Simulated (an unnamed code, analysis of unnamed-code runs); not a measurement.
# Charge state −1 of Zn_S in Al2ZnS4 (Fd-3m)

Aim: the structure, spin and electronic states of Zn_S in Al2ZnS4 (Fd-3m) with charge −1. The model is a cell of 56 host atoms with 1 S taken out and 1 Zn put in.

Main program and level: unnamed code; plane-wave PAW DFT, PBEsol; relaxation and single points of a defect supercell at fixed charge in a uniform background.

## Step 1: Starting point

The cell holds 56 atoms: 16 Al, 9 Zn and 31 S. Its edges and angles: a = 9.974 Å, b = 9.974 Å, c = 9.974 Å, α = 90.0°, β = 90.0°, γ = 90.0°. It derives from Al2ZnS4 (space group Fd-3m). Nearest the centre at fractional (0.384, 0.616, 0.616): Zn26 at 0.00 Å, Zn18 at 2.32 Å, Al12 at 2.41 Å, Al1 at 2.41 Å, Al6 at 2.41 Å, S56 at 3.27 Å, S51 at 3.27 Å, S33 at 3.27 Å. The cell carries charge −1.

The host's dielectric constants go in as inputs: 6.54 for the electrons alone, 11.03 with the ions, from a response run on this crystal (DFPT, PBEsol) at that run's own cell.

The cell's shortest repeat is 10.0 Å.

The total moment is held at 1 μB.

## Step 2: Relaxing the atoms, PBEsol

Each atom starts 0.05 Å or so off its site in a random direction: a symmetric start keeps its symmetry, and would miss off-centre moves and Jahn–Teller distortions. Forces are taken at the zone centre alone. The cell holds 1 electron more than the neutral one, with a uniform background that keeps it neutral on the whole. The electron count is odd, so at least one spin is unpaired; this run locks the moment at 1 μB.

File qm1_M1.relax_smeared/input.yaml:

```yaml
crystal:
  lattice:
    - [9.97351626, 0.0, 0.0]
    - [0.0, 9.97351626, 0.0]
    - [0.0, 0.0, 9.97351626]
  atoms:
    - { symbol: Al, position: [0.375, 0.375, 0.625] }
    - { symbol: Al, position: [0.375, 0.875, 0.125] }
    - { symbol: Al, position: [0.875, 0.375, 0.125] }
    - { symbol: Al, position: [0.875, 0.875, 0.625] }
    - { symbol: Al, position: [0.375, 0.125, 0.875] }
    - { symbol: Al, position: [0.375, 0.625, 0.375] }
    - { symbol: Al, position: [0.875, 0.125, 0.375] }
    - { symbol: Al, position: [0.875, 0.625, 0.875] }
    - { symbol: Al, position: [0.125, 0.125, 0.625] }
    - { symbol: Al, position: [0.125, 0.625, 0.125] }
    - { symbol: Al, position: [0.625, 0.125, 0.125] }
    - { symbol: Al, position: [0.625, 0.625, 0.625] }
    - { symbol: Al, position: [0.125, 0.375, 0.875] }
    - { symbol: Al, position: [0.125, 0.875, 0.375] }
    - { symbol: Al, position: [0.625, 0.375, 0.375] }
    - { symbol: Al, position: [0.625, 0.875, 0.875] }
    - { symbol: Zn, position: [0.25, 0.25, 0.25] }
    - { symbol: Zn, position: [0.25, 0.75, 0.75] }
    - { symbol: Zn, position: [0.75, 0.25, 0.75] }
    - { symbol: Zn, position: [0.75, 0.75, 0.25] }
    - { symbol: Zn, position: [0.0, 0.0, 0.0] }
    - { symbol: Zn, position: [0.0, 0.5, 0.5] }
    - { symbol: Zn, position: [0.5, 0.0, 0.5] }
    - { symbol: Zn, position: [0.5, 0.5, 0.0] }
    - { symbol: S, position: [0.38407402, 0.11592598, 0.11592598] }
    - { symbol: S, position: [0.38407402, 0.61592598, 0.61592598] }
    - { symbol: S, position: [0.88407402, 0.11592598, 0.61592598] }
    - { symbol: S, position: [0.88407402, 0.61592598, 0.11592598] }
    - { symbol: S, position: [0.36592598, 0.36592598, 0.86592598] }
    - { symbol: S, position: [0.36592598, 0.86592598, 0.36592598] }
    - { symbol: S, position: [0.86592598, 0.36592598, 0.36592598] }
    - { symbol: S, position: [0.86592598, 0.86592598, 0.86592598] }
    - { symbol: S, position: [0.38407402, 0.38407402, 0.38407402] }
    - { symbol: S, position: [0.38407402, 0.88407402, 0.88407402] }
    - { symbol: S, position: [0.88407402, 0.38407402, 0.88407402] }
    - { symbol: S, position: [0.88407402, 0.88407402, 0.38407402] }
    - { symbol: S, position: [0.36592598, 0.13407402, 0.63407402] }
    - { symbol: S, position: [0.36592598, 0.63407402, 0.13407402] }
    - { symbol: S, position: [0.86592598, 0.13407402, 0.13407402] }
    - { symbol: S, position: [0.86592598, 0.63407402, 0.63407402] }
    - { symbol: S, position: [0.13407402, 0.36592598, 0.63407402] }
    - { symbol: S, position: [0.13407402, 0.86592598, 0.13407402] }
    - { symbol: S, position: [0.63407402, 0.36592598, 0.13407402] }
    - { symbol: S, position: [0.63407402, 0.86592598, 0.63407402] }
    - { symbol: S, position: [0.13407402, 0.13407402, 0.86592598] }
    - { symbol: S, position: [0.13407402, 0.63407402, 0.36592598] }
    - { symbol: S, position: [0.63407402, 0.13407402, 0.36592598] }
    - { symbol: S, position: [0.63407402, 0.63407402, 0.86592598] }
    - { symbol: S, position: [0.11592598, 0.38407402, 0.11592598] }
    - { symbol: S, position: [0.11592598, 0.88407402, 0.61592598] }
    - { symbol: S, position: [0.61592598, 0.38407402, 0.61592598] }
    - { symbol: S, position: [0.61592598, 0.88407402, 0.11592598] }
    - { symbol: S, position: [0.11592598, 0.11592598, 0.38407402] }
    - { symbol: S, position: [0.11592598, 0.61592598, 0.88407402] }
    - { symbol: S, position: [0.61592598, 0.11592598, 0.88407402] }
    - { symbol: S, position: [0.61592598, 0.61592598, 0.38407402] }
  supercell: [1, 1, 1]
  defects: [{ substitution: { at: 25, symbol: Zn } }]
total_charge: -1
basis:
  ecutwfc: 420
  xc_grid: 2
hamiltonian:
  xc: pbesol
  pseudopotentials: { kind: paw, paw: { folder: soft_1 }, xc_functional: pbe }
kpoints:
  mp_grid: { grid: [1, 1, 1] }
magnetization:
  spin_polarized: true
  initial_magnetization: 1
  spin_locking: { lock_magnetization: hard }
scf:
  occupations: { method: fermi_dirac, width: 0.01 }
  max_iter: 100
output:
  forces: true
  charged_corrections: { epsilon: 6.54, static_epsilon: 11.03 }
relax:
  f_tol: 0.01
  max_steps: 80
  random_displacement: { amplitude: 0.05, seed: 7992 }
checkpoint:
  write: "../qm1_M1.relax_smeared.run"
  compress: false
  write_wavefunctions: true
  write_every: 100000
```

Command:

```sh
> dft run input.yaml --threads 4 --pin off --max-ram 7536MiB --backend cpu --events-out ev --progress --plain --runs-dir out
```

Numbers of over 12 decimals in the logs are rounded to 6 here.

Log:

```text
[... repeated set-up lines and file paths are left out, and long positions are rounded to six places ...]
Engine: dft, aarch64-unknown-linux-gnu
Pseudopotentials: kind: paw
Pseudopotential: Al, paw, valence charge 3, recommended cutoff 420 eV (normal), soft_1/Al.paw
Pseudopotential: Zn, paw, valence charge 12, recommended cutoff 420 eV (normal), soft_1/Zn.paw
Pseudopotential: S, paw, valence charge 6, recommended cutoff 420 eV (normal), soft_1/S.paw
Functional definition: PBEsol
  exchange = pbesol_x
  correlation = pbesol_c
Crystal: 56 atoms, lattice volume = 992.076 Å³
Basis set: ecut = 420 eV, 19381 PW (Γ), exchange–correlation on 144×144×144 points (8 copies of the dense FFT grid, shifted against one another)
Bands: 228, of which v1, the nominal top of the filled ones, is band 172 counted from 1 (171 counted from 0)
Symmetry: 1 space group operations
k-points: 1
Non-local potential: Al, projectors of the file, l = 0: 2, l = 1: 2, l = 2: 1
Non-local potential: Zn, projectors of the file, l = 0: 2, l = 1: 2, l = 2: 3, l = 3: 1
Non-local potential: S, projectors of the file, l = 0: 2, l = 1: 2, l = 2: 1
PAW form: soft (Blöchl's): semilocal exchange-correlation on the pseudo side does not see the compensation charge
PAW frozen core: Al, regenerated for the run's functional, and the local potential with it (the file was generated under x = pbe(κ = 0.804, μ = 0.219515), c = pbe(β = 0.066725))
PAW frozen core: Zn, regenerated for the run's functional, and the local potential with it (the file was generated under x = pbe(κ = 0.804, μ = 0.219515), c = pbe(β = 0.066725))
PAW frozen core: S, regenerated for the run's functional, and the local potential with it (the file was generated under x = pbe(κ = 0.804, μ = 0.219515), c = pbe(β = 0.066725))
PAW one-centre angular grid: Al, 110 points (default); XC on 64 Gauss nodes
PAW one-centre angular grid: Zn, 590 points (default); XC on 64 Gauss nodes
PAW one-centre angular grid: S, 110 points (default); XC on 64 Gauss nodes
Initial density: superposition of atomic densities (chi_scale 0.1, normalization cell, long waves kept (reshape's long-wave potential 0.39 eV rms))
Starting moments: Σ|m| = 1 μB on 56 of 56 sites
Initial wavefunctions: pseudopotential atomic-orbital guess
Functional: x = pbesol(κ = 0.804, μ = 0.123457), c = pbesol(β = 0.046)
SCF iter   1: F=—  HF=-65403.630034 eV  |F-HF|=—  |Δ(HF+E_count)|=         —  Δρ=2.26e-2 (↑2.26e-2 ↓2.25e-2)  dr2=2.97e1  dr2_m=4.89e-2  M=1.000 μB ∫|m|=1.016 μB  β_m=0.30  ethr=3.10e-3  ⟨swp⟩=9.0  Hψ=2514  notcnv=0  defer=88
preconditioner: auto → Resta (q_TF=auto, 2.286 Å⁻¹)  ε∞=5.0  [insulator: Δε(μ)=0.125 eV  Ē_g=10.974 eV  σ=0.010 eV  W_gap=1.00  n_scr=202 (ndim 8)  ℏωp=21.8 eV  f_vac=0.000  D(μ)=0.38/eV (n_scr^D=0)  ε∞_Penn≈5.0]
spin=Collinear: Resta preconditioning applied to the charge; magnetization (m = ρ↑ − ρ↓) channel mixes plain (no charge-response kernel on spin).
SCF iter   2: F=—  HF=-65399.242112 eV  |F-HF|=—  |Δ(HF+E_count)|=    4.39e0  Δρ=1.44e-2 (↑1.44e-2 ↓1.42e-2)  dr2=1.21e1  dr2_m=2.90e-2  M=1.000 μB ∫|m|=1.030 μB  β_m=0.53  ethr=3.10e-3  ⟨swp⟩=3.0  Hψ=828  notcnv=0  defer=100
SCF iter   3: F=—  HF=-65396.380831 eV  |F-HF|=—  |Δ(HF+E_count)|=    2.86e0  Δρ=5.30e-3 (↑5.24e-3 ↓5.30e-3)  dr2=9.26e-1  dr2_m=7.67e-3  M=1.000 μB ∫|m|=1.062 μB  β_m=0.51  ethr=3.10e-3  ⟨swp⟩=3.0  Hψ=620  notcnv=0  defer=100
SCF iter   4: F=—  HF=-65396.193312 eV  |F-HF|=—  |Δ(HF+E_count)|=   1.88e-1  Δρ=2.75e-3 (↑2.75e-3 ↓2.47e-3)  dr2=2.56e-1  dr2_m=2.87e-3  M=1.000 μB ∫|m|=1.234 μB  β_m=0.64  ethr=2.70e-4  ⟨swp⟩=3.0  Hψ=821  notcnv=0  defer=100
SCF iter   5: F=—  HF=-65396.209659 eV  |F-HF|=—  |Δ(HF+E_count)|=   1.63e-2  Δρ=1.57e-3 (↑1.31e-3 ↓1.57e-3)  dr2=1.52e-1  dr2_m=1.13e-3  M=1.000 μB ∫|m|=1.240 μB  β_m=0.58  ethr=7.48e-5  ⟨swp⟩=3.0  Hψ=552  notcnv=0  defer=100
SCF iter   6: F=—  HF=-65396.200593 eV  |F-HF|=—  |Δ(HF+E_count)|=   9.07e-3  Δρ=7.95e-4 (↑7.95e-4 ↓5.69e-4)  dr2=2.02e-2  dr2_m=2.68e-3  M=1.000 μB ∫|m|=1.439 μB  β_m=0.74  ethr=4.45e-5  ⟨swp⟩=2.5  Hψ=538  notcnv=0  defer=100
SCF iter   7: F=—  HF=-65396.211829 eV  |F-HF|=—  |Δ(HF+E_count)|=   1.12e-2  Δρ=6.66e-4 (↑5.27e-4 ↓6.66e-4)  dr2=1.83e-2  dr2_m=1.85e-3  M=1.000 μB ∫|m|=1.627 μB  β_m=0.81  ethr=5.88e-6  ⟨swp⟩=3.0  Hψ=660  notcnv=0  defer=100
SCF iter   8: F=—  HF=-65396.214874 eV  |F-HF|=—  |Δ(HF+E_count)|=   3.05e-3  Δρ=3.80e-4 (↑2.34e-4 ↓3.80e-4)  dr2=2.12e-3  dr2_m=5.99e-4  M=1.000 μB ∫|m|=1.695 μB  β_m=0.90  ethr=5.34e-6  ⟨swp⟩=3.0  Hψ=653  notcnv=0  defer=100
SCF iter   9: F=—  HF=-65396.217573 eV  |F-HF|=—  |Δ(HF+E_count)|=   2.70e-3  Δρ=2.20e-4 (↑2.20e-4 ↓2.18e-4)  dr2=3.09e-3  dr2_m=4.04e-5  M=1.000 μB ∫|m|=1.767 μB  β_m=0.78  ethr=6.18e-7  ⟨swp⟩=3.0  Hψ=816  notcnv=0  defer=100
SCF iter  10: F=—  HF=-65396.217109 eV  |F-HF|=—  |Δ(HF+E_count)|=   4.64e-4  Δρ=1.44e-4 (↑1.44e-4 ↓1.01e-4)  dr2=5.93e-4  dr2_m=2.52e-5  M=1.000 μB ∫|m|=1.771 μB  β_m=0.66  ethr=6.18e-7  ⟨swp⟩=2.0  Hψ=818  notcnv=0  defer=100
SCF iter  11: F=—  HF=-65396.217040 eV  |F-HF|=—  |Δ(HF+E_count)|=   6.92e-5  Δρ=6.07e-5 (↑6.07e-5 ↓3.08e-5)  dr2=1.36e-4  dr2_m=5.52e-6  M=1.000 μB ∫|m|=1.761 μB  β_m=0.83  ethr=1.73e-7  ⟨swp⟩=2.0  Hψ=637  notcnv=0  defer=100
SCF iter  12: F=—  HF=-65396.217038 eV  |F-HF|=—  |Δ(HF+E_count)|=   2.26e-6  Δρ=2.55e-5 (↑2.55e-5 ↓2.19e-5)  dr2=1.87e-5  dr2_m=3.84e-7  M=1.000 μB ∫|m|=1.754 μB  β_m=0.73  ethr=3.97e-8  ⟨swp⟩=2.0  Hψ=620  notcnv=0  defer=100
SCF iter  13: F=—  HF=-65396.217035 eV  |F-HF|=—  |Δ(HF+E_count)|=   2.88e-6  Δρ=7.16e-6 (↑6.98e-6 ↓7.16e-6)  dr2=1.13e-6  dr2_m=2.10e-7  M=1.000 μB ∫|m|=1.751 μB  β_m=0.78  ethr=7.29e-10  ⟨swp⟩=3.0  Hψ=1726  notcnv=0
SCF iter  14: F=—  HF=-65396.217036 eV  |F-HF|=—  |Δ(HF+E_count)|=   9.68e-7  Δρ=6.23e-6 (↑5.93e-6 ↓6.23e-6)  dr2=7.77e-7  dr2_m=4.05e-8  M=1.000 μB ∫|m|=1.752 μB  β_m=0.65  ethr=3.30e-10  ⟨swp⟩=4.0  Hψ=1317  notcnv=0
SCF iter  15: F=—  HF=-65396.217036 eV  |F-HF|=—  |Δ(HF+E_count)|=   1.72e-7  Δρ=1.87e-6 (↑1.78e-6 ↓1.87e-6)  dr2=9.23e-8  dr2_m=1.62e-8  M=1.000 μB ∫|m|=1.752 μB  β_m=0.75  ethr=2.26e-10  ⟨swp⟩=4.0  Hψ=1100  notcnv=0
SCF iter  16: F=-65396.217036 eV  HF=-65396.217036 eV  |F-HF|=1.24e-10  |Δ(HF+E_count)|=   5.62e-8  Δρ=9.32e-7 (↑9.32e-7 ↓9.03e-7)  dr2=2.25e-8  dr2_m=1.41e-9  M=1.000 μB ∫|m|=1.752 μB  ethr=2.69e-11  ⟨swp⟩=3.0  Hψ=1036  notcnv=0
SCF 1 converged in 16 iterations: F = -65396.217036 eV  dr2 = 2.25e-8
  greatest PAW one-centre occupation: 0.984 electrons in one spin orbital (limit 2), on the Zn atom at site 18 (counted from 0), in its partial waves of l = 2
[...]
relax step  21: F+E_penalty+E_count = -65397.56051827 eV  Δ(F+E_penalty+E_count) = -1.878e-4 eV  max|allowed force component| = 1.354e-2 eV/Å  Δτ_max = 0.0298 Å  (9 SCF iters, accepted)
relax step  22: F+E_penalty+E_count = -65397.56065568 eV  Δ(F+E_penalty+E_count) = -1.374e-4 eV  max|allowed force component| = 1.591e-2 eV/Å  Δτ_max = 0.0125 Å  (8 SCF iters, accepted)
relax step  23: F+E_penalty+E_count = -65397.56072729 eV  Δ(F+E_penalty+E_count) = -7.161e-5 eV  max|allowed force component| = 1.041e-2 eV/Å  Δτ_max = 0.0155 Å  (8 SCF iters, dr2 threshold 2.53e-7 eV, accepted)
SCF iter   1: F=—  HF=-65397.560285 eV  |F-HF|=—  |Δ(HF+E_count)|=         —  Δρ=8.95e-5 (↑8.95e-5 ↓8.79e-5)  dr2=5.91e-4  dr2_m=1.54e-6  M=1.000 μB ∫|m|=1.126 μB  β_m=0.30  ethr=2.50e-6  ⟨swp⟩=6.0  Hψ=1298  notcnv=0  defer=100
SCF iter   2: F=—  HF=-65397.560205 eV  |F-HF|=—  |Δ(HF+E_count)|=   8.04e-5  Δρ=5.81e-5 (↑5.81e-5 ↓5.74e-5)  dr2=1.94e-4  dr2_m=6.97e-7  M=1.000 μB ∫|m|=1.126 μB  β_m=0.51  ethr=1.72e-7  ⟨swp⟩=2.0  Hψ=668  notcnv=0  defer=100
SCF iter   3: F=—  HF=-65397.560167 eV  |F-HF|=—  |Δ(HF+E_count)|=   3.78e-5  Δρ=1.36e-5 (↑1.36e-5 ↓1.36e-5)  dr2=5.99e-6  dr2_m=4.70e-8  M=1.000 μB ∫|m|=1.126 μB  β_m=0.65  ethr=5.67e-8  ⟨swp⟩=2.0  Hψ=633  notcnv=0  defer=100
SCF iter   4: F=—  HF=-65397.560774 eV  |F-HF|=—  |Δ(HF+E_count)|=   6.07e-4  Δρ=6.45e-6 (↑6.45e-6 ↓6.27e-6)  dr2=1.40e-6  dr2_m=6.48e-9  M=1.000 μB ∫|m|=1.125 μB  β_m=0.62  ethr=1.75e-9  ⟨swp⟩=3.0  Hψ=640  notcnv=0  defer=100
SCF iter   5: F=—  HF=-65397.560774 eV  |F-HF|=—  |Δ(HF+E_count)|=   1.50e-7  Δρ=2.67e-6 (↑2.67e-6 ↓2.63e-6)  dr2=2.14e-7  dr2_m=2.15e-9  M=1.000 μB ∫|m|=1.125 μB  β_m=0.58  ethr=4.09e-10  ⟨swp⟩=2.0  Hψ=635  notcnv=0  defer=100
iter 6 did not close the SCF: its close was put off for a magnetic moment that had not settled (scf_convergence_deferred on its scf_iter line)
SCF iter   6: F=-65397.560774 eV  HF=-65397.560774 eV  |F-HF|=5.18e-9  |Δ(HF+E_count)|=   3.84e-8  Δρ=1.08e-6 (↑1.02e-6 ↓1.08e-6)  dr2=4.33e-8  dr2_m=1.13e-9  M=1.000 μB ∫|m|=1.125 μB  β_m=0.65  ethr=2.92e-11  ⟨swp⟩=5.0  Hψ=1453  notcnv=0
iter 7 did not close the SCF: its close was put off for a magnetic moment that had not settled (scf_convergence_deferred on its scf_iter line)
SCF iter   7: F=-65397.560774 eV  HF=-65397.560774 eV  |F-HF|=2.08e-9  |Δ(HF+E_count)|=   8.05e-9  Δρ=3.80e-7 (↑3.61e-7 ↓3.80e-7)  dr2=6.08e-9  dr2_m=3.70e-10  M=1.000 μB ∫|m|=1.125 μB  β_m=0.82  ethr=1.26e-11  ⟨swp⟩=2.0  Hψ=1272  notcnv=0
SCF iter   8: F=-65397.560774 eV  HF=-65397.560774 eV  |F-HF|=1.37e-9  |Δ(HF+E_count)|=   4.48e-9  Δρ=2.52e-7 (↑2.48e-7 ↓2.52e-7)  dr2=1.54e-9  dr2_m=7.73e-11  M=1.000 μB ∫|m|=1.125 μB  ethr=1.77e-12  ⟨swp⟩=1.0  Hψ=1102  notcnv=0
SCF 24 converged in 8 iterations: F = -65397.560774 eV  dr2 = 1.54e-9
relax step  24: F+E_penalty+E_count = -65397.56077360 eV  Δ(F+E_penalty+E_count) = -4.631e-5 eV  max|allowed force component| = 7.097e-3 eV/Å  Δτ_max = 0.0079 Å  (8 SCF iters, accepted)
NSCF: frozen V_eff on 1 k-points
the band table was solved once a step of the walk had ended and its energy, with any forces and stress, was formed, with the checks that follow a solve (2203 applications of the Hamiltonian). They found nothing against the state; [...]
SCF converged after 8 iterations
Stability checked in part: among states of this total moment the steps that led to this state did not find it unstable. No probe was made; neither looks for a lower state of another moment (fixed_total_moment; see scf.lower_state_search)
Magnetization: 1.0000 μB (172.0000 up, 171.0000 down)
Absolute magnetization: 1.1322 μB (∫|ρ↑−ρ↓|, with the PAW one-centre terms)
Spin contamination: 0.0009 ħ² per cell (⟨S²⟩ above its minimum at these occupations)
Per-site moments (μB) at R_I (Å): [(0.00393555, 0.970109), (0.00432839, 0.978057), (0.00490136, 0.987136), [... 53 left out ...]
Free energy (F): -65397.560774 eV
Harris-Foulkes:  -65397.560774 eV  (|F-HF|=1.37e-9)
Internal energy: -65397.560610 eV  (E = F + TS)
E sigma→0 (E₀):  -65397.560692 eV
Entropy (-TS):   -0.000163 eV (-0.003 meV/atom)
Fermi energy:    8.514378 (↑ 8.531222, ↓ 8.351894) eV
--- Per-component energies (eV) ---
  E_band       = 333.588173
  E_kinetic    = 5061.798779
  E_local      = -24420.420467  (includes V_loc(G=0)·N_el)
  E_nonlocal   = 8604.208348
  E_hartree    = 9381.078087
  E_xc         = -4071.563540
  E_vxc        = -3551.665868  (∫ρ·V_xc dr)
  E_paw        = -42401.254198  (= ΣΔE_a)
  E_vpaw       = -4122.488143  (= ΣTr[D̂ρ^β])
  E_aug_tail   = -0.002258  (compensation charges beyond the density's cutoff)
  E_ewald      = -17560.808219
  E_core_change = 9.402858  (= ΣΔE_core)
  E_smearing   = -0.000163  (= −TS)
  E_closure    = 0.000000  (closes the sum)
  E_deformation_potential = -13.384116  (in the stress; not in F)
  Σ components = -65397.560774   (vs F -65397.560774, Δ=0.00e0)
--- Forces (eV/Å), atoms counted from 1 ---
  atom   1  Al     0.00091985     0.00412667     0.00063618
  atom   2  Al    -0.00030083     0.00156638     0.00067182
  [... 3 atoms left out ...]
  atom   6  Al    -0.00000054    -0.00166411     0.00093286
  [... 5 atoms left out ...]
  atom  12  Al    -0.00294564    -0.00174440     0.00088994
  [... 5 atoms left out ...]
  atom  18  Zn     0.00639413    -0.00511112    -0.00709709
  [... 7 atoms left out ...]
  atom  26  Zn    -0.00559206     0.00398655     0.00158229
  [... 6 atoms left out ...]
  atom  33  S      0.00050598    -0.00054877     0.00012798
  [... 10 atoms left out ...]
  atom  44  S     -0.00024114    -0.00133793     0.00048972
  [... 3 atoms left out ...]
  atom  48  S      0.00052642    -0.00033147     0.00099615
  [... 2 atoms left out ...]
  atom  51  S      0.00232613    -0.00152226     0.00024428
  [... 4 atoms left out ...]
  atom  56  S     -0.00059439    -0.00004615     0.00106796
  max |Σ_I F_I| component: 1.26e-5 eV/Å
--- Charged-cell corrections in eV (Makov–Payne, q = -1.000 e, ε = 11.030) ---
  F (periodic)     = -65397.560774  (uncorrected; the corrections below are reported, never added to it)
  E_corr1          = +0.185696  (monopole, q²α_M/2εL)
  F Makov-Payne    = -65397.375077  (F + E_corr1; no measured alignment; for a localised charge, not one spread in a band: unchecked)
  no potential alignment in this run, which stands beside a crystal: run the host's input off dft write-host-input, and read the two finished runs by dft place-levels (neither reads a slab, a wire or a sheet, whose cell leaves a vacuum)
--- Band table (eV) ---
  k-point 0 ↑: bands = ["-7.6842", "-6.9361", "-6.9292", "-6.8980", [... 220 left out ...] "13.4909", "13.4927", "13.5218", "13.6038"]
  k-point 0 ↓: bands = ["-7.6706", "-6.9206", "-6.9185", "-6.8848", [... 220 left out ...] "13.5213", "13.5321", "13.5701", "13.6368"]
--- Relaxed structure (24 steps of the walk, 22 accepted, 0 SCFs on fresh bases) ---
  F+E_penalty+E_count = -65397.56077360 eV   max|allowed force component| = 7.097e-3 eV/Å
  atoms:
    - { symbol: Al, position: [0.391791, 0.364868, 0.617013] }
    - { symbol: Al, position: [0.372850, 0.880600, 0.126707] }
    [... 3 atoms left out ...]
    - { symbol: Al, position: [0.378527, 0.621098, 0.354448] }
    [... 5 atoms left out ...]
    - { symbol: Al, position: [0.634816, 0.607094, 0.616097] }
    [... 5 atoms left out ...]
    - { symbol: Zn, position: [0.233616, 0.765661, 0.772521] }
    [... 7 atoms left out ...]
    - { symbol: Zn, position: [0.382872, 0.619390, 0.670904] }
    [... 6 atoms left out ...]
    - { symbol: S, position: [0.388948, 0.387216, 0.380221] }
    [... 10 atoms left out ...]
    - { symbol: S, position: [0.628347, 0.855316, 0.632712] }
    [... 3 atoms left out ...]
    - { symbol: S, position: [0.625201, 0.633937, 0.862061] }
    [... 2 atoms left out ...]
    - { symbol: S, position: [0.628962, 0.369668, 0.609859] }
    [... 4 atoms left out ...]
    - { symbol: S, position: [0.612492, 0.610180, 0.379132] }
```

It took 5.2 min on 4 threads of Arm Neoverse V1, shared host; peak memory 1.6 GiB; 20 min of CPU time.

The steps of the relaxation (22 of 24):

```csv
step,energy less that of the first step (eV),largest force component (eV/Å)
1,0.0000,1.3715
2,-0.8704,0.7291
3,-1.2301,0.2181
4,-1.2483,0.1896
5,-1.2775,0.1537
6,-1.2952,0.1824
8,-1.3245,0.0615
9,-1.3024,0.1705
10,-1.3364,0.0421
11,-1.3353,0.0784
12,-1.3404,0.0238
13,-1.3408,0.0166
14,-1.3410,0.0248
15,-1.3414,0.0120
16,-1.3415,0.0374
17,-1.3418,0.0237
19,-1.3429,0.0167
20,-1.3433,0.0116
21,-1.3435,0.0135
22,-1.3436,0.0159
23,-1.3437,0.0104
24,-1.3437,0.0071
```

Relaxation steps 9, 11 were tried and not accepted.

The atoms that moved most (Å, from the sites as typed, ahead of the random displacement, the mean shift of all atoms taken out):

```csv
atom,dx,dy,dz,length
Zn26,-0.010,0.038,0.537,0.538
Zn18,-0.161,0.160,0.213,0.312
Al12,0.100,-0.175,-0.100,0.225
Al6,0.037,-0.035,-0.216,0.222
Al1,0.170,-0.097,-0.091,0.216
S51,0.132,-0.140,-0.072,0.205
S34,-0.042,0.156,0.046,0.168
S54,-0.156,0.040,0.040,0.166
```

The largest force component ends at 0.0071 eV/Å, within the tolerance of 0.01 eV/Å. The energy fell by 1.34 eV, counted from the randomly displaced start.

Neighbours of Zn26 at the end:

```csv
atom,distance (Å)
Zn18,2.318
Al12,2.574
Al1,2.596
S48,3.082
S29,3.105
Al6,3.157
S44,3.417
S41,3.456
```

[end of part 1 of 2]

[Logs are printed without paths, hosts, clocks, repeated set-up lines and the standing remarks that a program may print on its own settings, such as how far it seeks lower states.]

[Hosts, paths, dates, database ids (printed as entryN), source tags and the programs' standing remarks are cut or masked in the printed files.]

[A defect's name tells the site on which it was built; relaxed atoms can leave that site.]

[For some hosts the program warned that the k-mesh of the response run may be too coarse for force constants and the static dielectric constant; such warnings are not shown here.]
